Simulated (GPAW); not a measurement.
**CaCd2P2 (P-3m1): the P K absorption edge**

What does one-electron theory with a core hole give for the P K edge of CaCd2P2 (P-3m1)?

Program: GPAW 26.7.0. Level of theory: X-ray absorption from dipole matrix elements to empty bands, plane-wave PAW LDA. Results are calculated unless marked as measured.

**1. Set-up**

It takes space group P-3m1 (No. 164, trigonal). Conventional cell: a = 4.277 Å, b = 4.277 Å, c = 7.031 Å, α = 90.00°, β = 90.00°, γ = 120.00°. Nearest to Cd lie 4 P at 2.62 to 2.79 Å. Ca has 6 P at 2.99 Å nearest. Nearest to P lie 4 Cd at 2.62 to 2.79 Å and 3 Ca at 2.99 Å. Farther neighbours are not listed.

Structure file:

```cif
data_structure
_symmetry_space_group_name_H-M 'P-3m1'
_symmetry_Int_Tables_number 164
_cell_length_a 4.2770
_cell_length_b 4.2770
_cell_length_c 7.0310
_cell_angle_alpha 90.000
_cell_angle_beta 90.000
_cell_angle_gamma 120.000
_cell_volume 111.38
loop_
_atom_site_label
_atom_site_type_symbol
_atom_site_symmetry_multiplicity
_atom_site_Wyckoff_symbol
_atom_site_fract_x
_atom_site_fract_y
_atom_site_fract_z
_atom_site_occupancy
Cd1 Cd 2 d 0.66667 0.33333 0.36310 1
Ca1 Ca 1 a 0.00000 0.00000 0.00000 1
P1 P 2 d 0.66667 0.33333 0.75950 1
```

**2. Ground state of the crystal**

A plain self-consistent run shows whether there is a gap, which decides the set-up of the core-hole run.

The input, scf.py:

```python
import numpy as np
from ase import Atoms
from ase.parallel import parprint, paropen
from gpaw import GPAW, PW, FermiDirac, Mixer, MixerDif, setup_paths
from gpaw.test import gen
setup_paths.insert(0, '.')
gen('P', name='nch1s', xcname='LDA', corehole=(1, 0, 0), write_xml=True)
from gpaw.mpi import world
world.barrier()

atoms = Atoms('Cd2CaP2',
    cell=[[4.277, 0, 0],
     [-2.1385, 3.70399065, 0],
     [0, 0, 7.031]],
    scaled_positions=[[0.66666667, 0.33333333, 0.3631],
     [0.33333333, 0.66666667, 0.6369],
     [0, 0, 0],
     [0.66666667, 0.33333333, 0.7595],
     [0.33333333, 0.66666667, 0.2405]],
    pbc=True)
atoms.calc = calc = GPAW(legacy_gpaw=True, mode=PW(430), xc='LDA', setups={3: 'nch1s'},
    kpts={'size': (7, 7, 4), 'gamma': True}, occupations=FermiDirac(0.05),
    charge=0, mixer=Mixer(0.1, 5, 50), maxiter=150,
    convergence={'density': 0.0001}, txt='scf.txt')
energy = atoms.get_potential_energy() + calc.get_reference_energy()
ef = calc.get_fermi_level()
out = dict(energy=energy, fermi=ef, forces=atoms.get_forces().tolist())
parprint(f'all-electron energy {energy:.4f} eV, Fermi level {ef:.4f} eV')
ev = np.array([[calc.get_eigenvalues(k, s) for k in range(len(calc.get_ibz_k_points()))] for s in range(calc.get_number_of_spins())])
out['homo'], out['lumo'], out['counts'] = ev[ev < ef].max(), ev[ev > ef].min(), sorted(set((ev < ef).sum((0, 2)).tolist()))
out['filled'] = (ev[:, 0] < ef).sum(1).tolist()
import json
with paropen('out.json', 'w') as f:
    json.dump(out, f)
```

Started as:

```
$ OMP_NUM_THREADS=1 mpirun -n 4 gpaw python scf.py
```

Numbers of over 12 decimals in the logs are rounded to 6 here.

The log of the run:

```text
Input parameters:
  convergence: {density: 0.0001}
  kpts: {gamma: True,
         size: (7, 7, 4)}
  maxiter: 150
  mixer: {backend: pulay,
          beta: 0.1,
          method: separate,
          nmaxold: 5,
          weight: 50}
  mode: {ecut: 430.0,
         name: pw}
  occupations: {fixmagmom: False,
                name: fermi-dirac,
                width: 0.05}
  setups: {3: nch1s}

Initialize ...

[... PAW data sets ...]

Reference energy: -341083.557776  # eV

Spin-paired calculation

[... convergence settings ...]
Symmetries present (total): 2
  [... symmetry matrices ...]

196 k-points: 7 x 7 x 4 Monkhorst-Pack grid + [0.000000,0.000000,1/8]
60 k-points in the irreducible part of the Brillouin zone
       k-points in crystal coordinates                weights
   0:     0.00000000    0.00000000    0.00000000          1/196
   1:     0.00000000    0.00000000    0.25000000          2/196
   2:     0.00000000    0.00000000    0.50000000          1/196
   3:     0.00000000    0.14285714   -0.25000000          2/196
   4:     0.00000000    0.14285714    0.00000000          2/196
   5:     0.00000000    0.14285714    0.25000000          2/196
   6:     0.00000000    0.14285714    0.50000000          2/196
   7:     0.00000000    0.28571429   -0.25000000          2/196
   8:     0.00000000    0.28571429    0.00000000          2/196
   9:     0.00000000    0.28571429    0.25000000          2/196
          ...
  59:     0.42857143    0.42857143    0.50000000          4/196

Wave functions: Plane wave expansion
  Cutoff energy: 430.000 eV
  Number of coefficients (min, max): 2239, 2280
  Pulay-stress correction: 0.000000 eV/Ang^3 (de/decut=0.000000)
  Using FFTW library
  Wavefunction extrapolation:
    Improved wavefunction reuse through dual PAW basis

Occupation numbers: Fermi-Dirac:
  width: 0.0500  # eV

Eigensolver
   Davidson(niter=2)

Densities:
  Coarse grid: 21*21*35 grid
  Fine grid: 42*42*70 grid
  Total Charge: 0.000000

Density mixing:
  Method: separate
  Backend: pulay
  Linear mixing parameter: 0.1
  old densities: 5
  Width of damping distribution: 1.1
  Damping of long wavelength oscillations: 50

[... Hamiltonian set-up ...]
Number of atoms: 5
Number of atomic orbitals: 31
Number of bands in calculation: 31
Number of valence electrons: 44
Bands to converge: occupied

... initialized

Initializing position-dependent things.

Density initialized from atomic densities
Creating initial wave functions:
  31 bands from LCAO basis set

             P
         Cd

         P   Cd

       Ca

Atomic positions and initial magnetic moments

Positions:
   0 Cd     2.138500    1.234664    2.552956    ( 0.0000,  0.0000,  0.0000)
   1 Cd    -0.000000    2.469327    4.478044    ( 0.0000,  0.0000,  0.0000)
   2 Ca     0.000000    0.000000    0.000000    ( 0.0000,  0.0000,  0.0000)
   3 P      2.138500    1.234664    5.340044    ( 0.0000,  0.0000,  0.0000)
   4 P     -0.000000    2.469327    1.690955    ( 0.0000,  0.0000,  0.0000)

Unit cell:
           periodic     x           y           z      points  spacing
  1. axis:    yes    4.277000    0.000000    0.000000    21     0.1764
  2. axis:    yes   -2.138500    3.703991    0.000000    21     0.1764
  3. axis:    yes    0.000000    0.000000    7.031000    35     0.2009

  Lengths:   4.277000   4.277000   7.031000
  Angles:   90.000000  90.000000 120.000000

Effective grid spacing dv^(1/3) = 0.1932

iter:   1   -21.957333
iter:   2   -21.374976   -1.01  -1.14
iter:   3   -20.715537   -1.31  -1.24
iter:   4   -20.694339   -2.47  -1.50
iter:   5   -20.706127c  -1.94  -1.56
iter:   6   -20.669454   -2.35  -1.89
iter:   7   -20.653043   -2.97  -2.19
iter:   8   -20.651464c  -4.51  -2.75
iter:   9   -20.651196c  -4.18  -2.97
iter:  10   -20.651060c  -4.64  -3.18
iter:  11   -20.650987c  -5.71  -3.40
iter:  12   -20.650983c  -6.85  -3.70
iter:  13   -20.650996c  -6.15  -3.84
iter:  14   -20.650983c  -6.16  -3.84
iter:  15   -20.650983c  -7.89c -4.76c

Converged after 15 iterations.

Dipole moment: (-0.000000, 0.000000, -0.000000) |e|*Ang

Energy contributions relative to reference atoms: (reference = -341083.557776)

Kinetic:        +24.174933
Potential:      -18.504425
External:        +0.000000
XC:             -25.970699
Entropy (-ST):   -0.000014
Local:           -0.350785
SIC:             +0.000000
--------------------------
Free energy:    -20.650990
Extrapolated:   -20.650983

Showing only first 2 kpts
 Kpt  Band  Eigenvalues  Occupancy
  0    20      5.82038    1.99843
  0    21      5.82038    1.99843
  0    22      6.49929    0.00323
  0    23      6.79848    0.00001

  1    20      5.58806    1.99998
  1    21      5.58806    1.99998
  1    22      6.70290    0.00006
  1    23      7.37381    0.00000

Fermi level: 6.17791

Gap: 0.679 eV
Transition (v -> c):
  (s=0, k=0, n=21, [0.00, 0.00, 0.00]) -> (s=0, k=0, n=22, [0.00, 0.00, 0.00])
No difference between direct/indirect transitions

Forces in eV/Ang:
  0 Cd    0.00000    0.00001   -0.01549
  1 Cd    0.00000   -0.00001    0.01549
  2 Ca    0.00000   -0.00000   -0.00000
  3 P     0.00000    0.00001   -0.12446
  4 P     0.00000   -0.00001    0.12446
Scalar-relativistic atomic LDA calculation for P (Phosphorus, Z=15)
Core hole in 1s state (1s occupation: 2.0)
450 radial gridpoints.
|------------------------------------------------|
|------------------------------------------------|
[... the atom generator's iteration count ...]

Energy contributions:
-------------------------
Kinetic:     +341.479749
XC:           -21.839194
Potential:   -660.402537
-------------------------
Total:       -340.761981

state      eigenvalue         ekin         rmax
-----------------------------------------------
1s^2.0 :   -76.281580   106.327718        0.068
2s^2.0 :    -6.362337    15.621703        0.420
2p^6.0 :    -4.575935    14.804944        0.354
3s^2.0 :    -0.515028     2.181743        1.565
3p^3.0 :    -0.205646     1.462587        1.827
-----------------------------------------------
(units: Bohr and Hartree)

Generating PAW setup
Kinetic energy of the core from tauc = 333.550059
Cutoffs:
rc(s)=1.800
rc(p)=1.800
rc(d)=1.800
rc(vbar)=1.620
rc(comp)=1.800
rc(nct)=1.800

Kinetic energy of the core states: 332.728503
Charge: 0.0
Core electrons: 10.0
Valence electrons: 5.0
Pseudo-core charge: 0.181656
Shape function alpha=3.086
Pseudo-electron charge 5.454854
state    eigenvalue         norm
--------------------------------
3s(2) :    -0.515028     1.126397
*s    :     0.484972
3p(3) :    -0.205646     1.006802
*p    :     0.794354
*d    :     0.000000
--------------------------------

Diagonalizing with gridspacing h=0.050

state   all-electron     PAW
-------------------------------
3s:      -0.515028    -0.515337
3p:      -0.205646    -0.205904
*d:                    0.038554
*f:                    0.072541
-------------------------------
all-electron energy -341104.2088 eV, Fermi level 6.1779 eV
```

Run time: 21 s. Hardware: 4 MPI ranks of Arm Neoverse V2, shared host; peak memory 0.22 GiB.

The mesh shows a gap of 0.68 eV, so the hole is first treated in a charged cell, without the excited electron.

**3. Spectrum without a core hole, P atom 4**

This cheap baseline ignores the attraction of the hole: it shows the absorber's empty states as they are in the ground state. The data set with a hole of occupation 0 only carries the core orbital.

The absorber has 3 Cd at 2.62 Å, 1 Cd at 2.79 Å and 3 Ca at 2.99 Å (7-fold, site symmetry 3m).

The input, xas.py:

```python
import numpy as np
from ase import Atoms
from ase.parallel import parprint, paropen
from gpaw import GPAW, PW, FermiDirac, Mixer, MixerDif, setup_paths
from gpaw.test import gen
setup_paths.insert(0, '.')
gen('P', name='nch1s', xcname='LDA', corehole=(1, 0, 0), write_xml=True)
from gpaw.mpi import world
world.barrier()

atoms = Atoms('Cd2CaP2',
    cell=[[4.277, 0, 0],
     [-2.1385, 3.70399065, 0],
     [0, 0, 7.031]],
    scaled_positions=[[0.66666667, 0.33333333, 0.3631],
     [0.33333333, 0.66666667, 0.6369],
     [0, 0, 0],
     [0.66666667, 0.33333333, 0.7595],
     [0.33333333, 0.66666667, 0.2405]],
    pbc=True)
atoms.calc = calc = GPAW(legacy_gpaw=True, mode=PW(430), xc='LDA', setups={3: 'nch1s'},
    kpts={'size': (7, 7, 4), 'gamma': True}, occupations=FermiDirac(0.02),
    charge=0, mixer=Mixer(0.1, 5, 50), maxiter=150,
    convergence={'density': 0.0001}, txt='scf.txt')
energy = atoms.get_potential_energy() + calc.get_reference_energy()
ef = calc.get_fermi_level()
out = dict(energy=energy, fermi=ef, forces=atoms.get_forces().tolist())
parprint(f'all-electron energy {energy:.4f} eV, Fermi level {ef:.4f} eV')
ev = np.array([[calc.get_eigenvalues(k, s) for k in range(len(calc.get_ibz_k_points()))] for s in range(calc.get_number_of_spins())])
out['homo'], out['lumo'], out['counts'] = ev[ev < ef].max(), ev[ev > ef].min(), sorted(set((ev < ef).sum((0, 2)).tolist()))
out['filled'] = (ev[:, 0] < ef).sum(1).tolist()

from ase.units import Ha
from gpaw.xas import dipole_matrix_elements
nb = int(calc.get_number_of_electrons() / 2) + 69
top, nb = nb, nb + 8 + nb // 12
nscf = calc.fixed_density(kpts={'size': (6, 6, 3), 'gamma': True}, nbands=nb,
    convergence={'bands': top, 'eigenstates': 1e-5}, maxiter=60, txt='nscf.txt')
cell = atoms.cell.array
ops = [cell.T @ U.T @ np.linalg.inv(cell.T) for U in nscf.wfs.kd.symmetry.op_scc]
filled = [22]  # bands filled in the ground state, by spin
E = np.arange(-25, 34, 0.1)
fwhm = np.interp(E, [4, 25], [0.9, 3.5])
Y, X, zero, highest = 0, 0, 1e9, 1e9
for spin in range(nscf.get_number_of_spins()):
    wfs = nscf.wfs
    A = dipole_matrix_elements(wfs.setups[3])
    eps = np.zeros((wfs.kd.nibzkpts, nb))
    d = np.zeros((3, A.shape[1], wfs.kd.nibzkpts, nb), complex)
    for kpt in wfs.kpt_u:
        if kpt.s == spin and 3 in kpt.P_ani:
            eps[kpt.k] = kpt.eps_n * Ha
            d[:, :, kpt.k] = (kpt.weight * wfs.nspins / 2) ** 0.5 * np.inner(A, kpt.P_ani[3])
    world.sum(eps)
    world.sum(d)
    T = np.einsum('amkn,bmkn->abkn', d, d.conj()).real
    T = sum(np.einsum('ai,ijkn,bj->abkn', R, T, R) for R in ops) / len(ops)
    empty = np.ones_like(eps, bool) & (np.arange(nb) >= filled[spin])
    zero, highest = min(zero, eps[empty].min()), min(highest, eps[:, top - 1].min())
    lines = [(eps, T, empty)] if spin == 0 else lines + [(eps, T, empty)]
for eps, T, empty in lines:
    f = np.einsum('aakn->akn', T).reshape(3, -1)
    x = eps.ravel() - zero
    w = np.interp(x, E, fwhm) / 2.35482
    g = np.exp(-0.5 * ((E[:, None] - x) / w) ** 2) / (w * (2 * np.pi) ** 0.5)
    Y = Y + (f * empty.ravel()) @ g.T
    X = X + (f * ~empty.ravel()) @ g.T
out.update(E=E.round(2).tolist(), xas=Y.tolist(), xes=X.tolist(), zero=zero, valid=highest - zero, nk=len(eps), nb=nb)
for i in range(0, len(E), 10):
    parprint(f'{E[i]:7.2f}', *(f'{v:10.3e}' for v in Y[:, i]))
import json
with paropen('out.json', 'w') as f:
    json.dump(out, f)
```

Started as:

```
$ OMP_NUM_THREADS=1 mpirun -n 4 gpaw python xas.py
```

The log of the run:

```text
Input parameters:
  convergence: {density: 0.0001}
  kpts: {gamma: True,
         size: (7, 7, 4)}
  maxiter: 150
  mixer: {backend: pulay,
          beta: 0.1,
          method: separate,
          nmaxold: 5,
          weight: 50}
  mode: {ecut: 430.0,
         name: pw}
  occupations: {fixmagmom: False,
                name: fermi-dirac,
                width: 0.02}
  setups: {3: nch1s}

Initialize ...

[...]
*p    :     0.794354
*d    :     0.000000
--------------------------------

Diagonalizing with gridspacing h=0.050

state   all-electron     PAW
-------------------------------
3s:      -0.515028    -0.515337
3p:      -0.205646    -0.205904
*d:                    0.038554
*f:                    0.072541
-------------------------------
all-electron energy -341104.2088 eV, Fermi level 6.1668 eV
[...]
32.00  3.146e-06  3.146e-06  2.944e-06
  33.00  2.999e-06  2.999e-06  2.688e-06
[key lines of the parts left out:]
Converged after 15 iterations.
Dipole moment: (-0.000000, 0.000000, -0.000000) |e|*Ang
Free energy:    -20.650988
Fermi level: 6.16682
```

The job ended after 54 s (4 MPI ranks; peak memory 0.31 GiB; 3.6 min of CPU time).

The P K spectrum, P atom 4, no core hole (energy from the lowest empty level; intensity scaled to a mean of 1 over the first 20 eV; polarised curves are means over the symmetry-equivalent atoms):

```csv
E (eV),isotropic,ε ⊥ c,ε ∥ c
-2.00,0.00,0.00,0.00
-1.25,0.00,0.00,0.00
-0.50,0.00,0.00,0.01
0.25,0.10,0.08,0.15
1.00,0.74,0.59,1.02
1.75,1.51,1.45,1.63
2.50,1.30,1.17,1.57
3.25,1.06,1.13,0.91
4.00,1.08,1.07,1.09
4.75,1.52,1.36,1.82
5.50,1.89,1.88,1.92
6.25,1.89,2.12,1.42
7.00,1.48,1.68,1.06
7.75,1.13,1.22,0.93
8.50,1.09,1.12,1.01
9.25,1.05,1.01,1.13
10.00,0.90,0.84,1.02
10.75,0.83,0.75,0.98
11.50,0.84,0.80,0.93
12.25,0.92,0.96,0.83
13.00,0.93,1.02,0.76
13.75,0.89,0.95,0.76
14.50,0.80,0.81,0.80
15.25,0.74,0.70,0.82
16.00,0.73,0.71,0.79
16.75,0.73,0.74,0.71
17.50,0.69,0.72,0.64
18.25,0.63,0.65,0.60
19.00,0.60,0.59,0.61
19.75,0.62,0.60,0.66
20.50,0.70,0.67,0.76
21.25,0.81,0.79,0.87
22.00,0.93,0.91,0.97
22.75,1.03,1.02,1.06
23.50,1.09,1.08,1.12
24.25,1.10,1.08,1.15
25.00,1.10,1.06,1.17
25.75,1.10,1.05,1.19
26.50,1.11,1.06,1.21
27.25,1.11,1.08,1.17
28.00,1.08,1.08,1.08
28.75,1.00,1.02,0.95
29.50,0.90,0.93,0.85
30.25,0.82,0.84,0.77
```

Main maxima below 24 eV (height): 2.0 eV (1.60), 5.9 eV (1.95), 8.8 eV (1.10) and 12.8 eV (0.94). A K edge sees empty p states on the absorber.

The same matrix elements for filled bands give the P K emission of P atom 4 (ground-state approximation; energy from the lowest empty level, largest value 1):

```csv
E (eV),emission
-24.00,0.00
-23.25,0.00
-22.50,0.00
-21.75,0.00
-21.00,0.00
-20.25,0.00
-19.50,0.00
-18.75,0.00
-18.00,0.00
-17.25,0.00
-16.50,0.00
-15.75,0.00
-15.00,0.00
-14.25,0.00
-13.50,0.00
-12.75,0.00
-12.00,0.00
-11.25,0.01
-10.50,0.00
-9.75,0.05
-9.00,0.07
-8.25,0.01
-7.50,0.00
-6.75,0.00
-6.00,0.08
-5.25,0.35
-4.50,0.26
-3.75,0.38
-3.00,0.76
-2.25,0.98
-1.50,0.69
-0.75,0.15
0.00,0.01
0.75,0.00
1.50,0.00
2.25,0.00
3.00,0.00
```

Emission maxima: -9.2 eV (0.08), -5.0 eV (0.36) and -2.0 eV (1.00).

**4. Reference energy of the supercell**

The photon energy needs a difference of total energies, so the cell and mesh of the coming hole run are first run without a hole.

Changes to scf.py since step 2:

```diff
@@ -10,14 +10,24 @@
 
-atoms = Atoms('Cd2CaP2',
-    cell=[[4.277, 0, 0],
-     [-2.1385, 3.70399065, 0],
-     [0, 0, 7.031]],
-    scaled_positions=[[0.66666667, 0.33333333, 0.3631],
-     [0.33333333, 0.66666667, 0.6369],
+atoms = Atoms('Cd6Ca3P6',
+    cell=[[-6.4155, 3.70399065, 0],
+     [-6.4155, -3.70399065, 0],
+     [4.277, 0, 7.031]],
+    scaled_positions=[[0.12103333, 0.7877, 0.3631],
+     [0.45436667, 0.12103333, 0.3631],
+     [0.7877, 0.45436667, 0.3631],
+     [0.54563333, 0.87896667, 0.6369],
+     [0.87896667, 0.2123, 0.6369],
+     [0.2123, 0.54563333, 0.6369],
      [0, 0, 0],
-     [0.66666667, 0.33333333, 0.7595],
-     [0.33333333, 0.66666667, 0.2405]],
+     [0.33333333, 0.33333333, 0],
+     [0.66666667, 0.66666667, 0],
+     [0.25316667, 0.91983333, 0.7595],
+     [0.5865, 0.25316667, 0.7595],
+     [0.91983333, 0.5865, 0.7595],
+     [0.4135, 0.74683333, 0.2405],
+     [0.74683333, 0.08016667, 0.2405],
+     [0.08016667, 0.4135, 0.2405]],
     pbc=True)
-atoms.calc = calc = GPAW(legacy_gpaw=True, mode=PW(430), xc='LDA', setups={3: 'nch1s'},
-    kpts={'size': (7, 7, 4), 'gamma': True}, occupations=FermiDirac(0.05),
+atoms.calc = calc = GPAW(legacy_gpaw=True, mode=PW(430), xc='LDA', setups={9: 'nch1s'},
+    kpts={'size': (3, 3, 3), 'gamma': True}, occupations=FermiDirac(0.02),
     charge=0, mixer=Mixer(0.1, 5, 50), maxiter=150,
```

Started as:

```
$ OMP_NUM_THREADS=1 mpirun -n 4 gpaw python scf.py
```

The log of the run:

```text
Input parameters:
  convergence: {density: 0.0001}
  kpts: {gamma: True,
         size: (3, 3, 3)}
  maxiter: 150
  mixer: {backend: pulay,
          beta: 0.1,
          method: separate,
          nmaxold: 5,
          weight: 50}
  mode: {ecut: 430.0,
         name: pw}
  occupations: {fixmagmom: False,
                name: fermi-dirac,
                width: 0.02}
  setups: {9: nch1s}

Initialize ...

[...]
3s(2) :    -0.515028     1.126397
*s    :     0.484972
3p(3) :    -0.205646     1.006802
*p    :     0.794354
*d    :     0.000000
--------------------------------

Diagonalizing with gridspacing h=0.050

state   all-electron     PAW
-------------------------------
3s:      -0.515028    -0.515337
3p:      -0.205646    -0.205904
*d:                    0.038554
*f:                    0.072541
-------------------------------
all-electron energy -1023312.6039 eV, Fermi level 6.1676 eV
[key lines of the parts left out:]
Converged after 16 iterations.
Dipole moment: (-0.000000, 0.000000, -0.000000) |e|*Ang
Free energy:    -61.930592
Fermi level: 6.16763
```

Elapsed: 62 s, on 4 MPI ranks; peak memory 0.35 GiB; 4.2 min of CPU time.

Reference energy: -1023312.604 eV with the cores included.

(Part 1 of 2 ends here.)

[Banner, clock and machine lines of the logs are left out without a mark of their own.]

[Logs are printed without paths, hosts, clocks, repeated set-up lines and the standing remarks that a program may print on its own settings, such as how far it seeks lower states.]

[Hosts, paths, dates, database ids (printed as entryN), source tags and the programs' standing remarks are cut or masked in the printed files.]

[Lists of maxima count a maximum above −3 eV only where it reaches 4 % of the highest in the window and stands out from its surroundings by 2 % of it (1.5 % where it reaches 55 %); shoulders and weaker maxima are passed over, and of the rest the first, up to two pre-edge ones and the few strongest are named.]
